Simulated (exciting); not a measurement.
Consider RbScS2, space group R-3m.

```xyz
4
Lattice="1.9149 1.1056 7.5520 -1.9149 1.1056 7.5520 0.0000 -2.2112 7.5520" Properties=species:S:1:pos:R:3 pbc="T T T"
Rb    0.0000    0.0000    0.0000
Sc    0.0000    0.0000   11.3280
S     0.0000    0.0000   17.4879
S     0.0000    0.0000    5.1681
```

Absorber: atom 2, with 6 S at 2.61 Å (octahedral, site symmetry -3m). Method: exciting, all-electron LAPW+lo, PBEsol, exchange and screened direct term (singlet BSE), 3×3×3 shifted k points, 43 conduction bands, |G+q| up to 3 bohr⁻¹, full RPA screening with nempty = 73, Lorentzian half width 0.45 eV.

Question: What does the Sc K spectrum look like, and is there a bound core exciton?

Bound core exciton? Undecided on this mesh: the first bright state (over 5 % of the brightest) lies at -0.28 eV from the Kohn–Sham onset; weaker or dark states reach down to -4.03 eV. Maxima (height): 5.6 eV (1.00), 6.9 eV (0.91), 11.5 eV (0.71), 12.7 eV (0.81), 15.7 eV (0.64), 17.7 eV (0.61) and 20.5 eV (0.70); 1 lower ones aren't listed.

Energy from the Kohn–Sham onset, core level to the lowest empty state found on the meshes used; Im ε in relative units:

```csv
E (eV),Im ε
-2.0,0.02
-1.5,0.03
-1.0,0.04
-0.5,0.06
0.0,0.08
0.5,0.09
1.0,0.10
1.5,0.13
2.0,0.15
2.5,0.21
3.0,0.38
3.5,0.54
4.0,0.54
4.5,0.80
5.0,0.87
5.5,1.00
6.0,0.91
6.5,0.90
7.0,0.91
7.5,0.84
8.0,0.75
8.5,0.62
9.0,0.52
9.5,0.46
10.0,0.44
10.5,0.55
11.0,0.68
11.5,0.71
12.0,0.69
12.5,0.76
13.0,0.77
13.5,0.68
14.0,0.59
14.5,0.57
15.0,0.57
15.5,0.63
16.0,0.63
16.5,0.64
17.0,0.61
17.5,0.60
18.0,0.60
18.5,0.55
19.0,0.56
19.5,0.59
20.0,0.62
20.5,0.69
```

Binding energies aren't converged on 27 k points, and fine structure above the first lines is partly noise of the mesh. The kernel cutoff is low for a compact core orbital, so the effect of exchange is a lower bound. The zero comes from the shifted mesh, which comes near the band minimum without meeting it. Quadrupole transitions, which feed the pre-edge, are left out. The structure is a published determination, not relaxed.

Wall times in the study that this comes from, which may hold more runs than are used here (exciting, PBEsol, LAPW, RbScS2, 4 atoms, k-mesh 3×3×3), all on 2 MPI ranks of Arm Neoverse V1, shared host:

| run | empty bands | runs | wall time |
| --- | --- | --- | --- |
| SCF | – | 2 | 39 to 40 s each |
| core-level BSE | 43 | 1 | 29 min |

Each time is that of one step. Some steps read the files of earlier runs, which need not all be listed here.

[Banner, clock and machine lines of the logs are left out without a mark of their own.]

[Logs are printed without paths, hosts, clocks, repeated set-up lines and the standing remarks that a program may print on its own settings, such as how far it seeks lower states.]

[Hosts, paths, dates, database ids (printed as entryN), source tags and the programs' standing remarks are cut or masked in the printed files.]
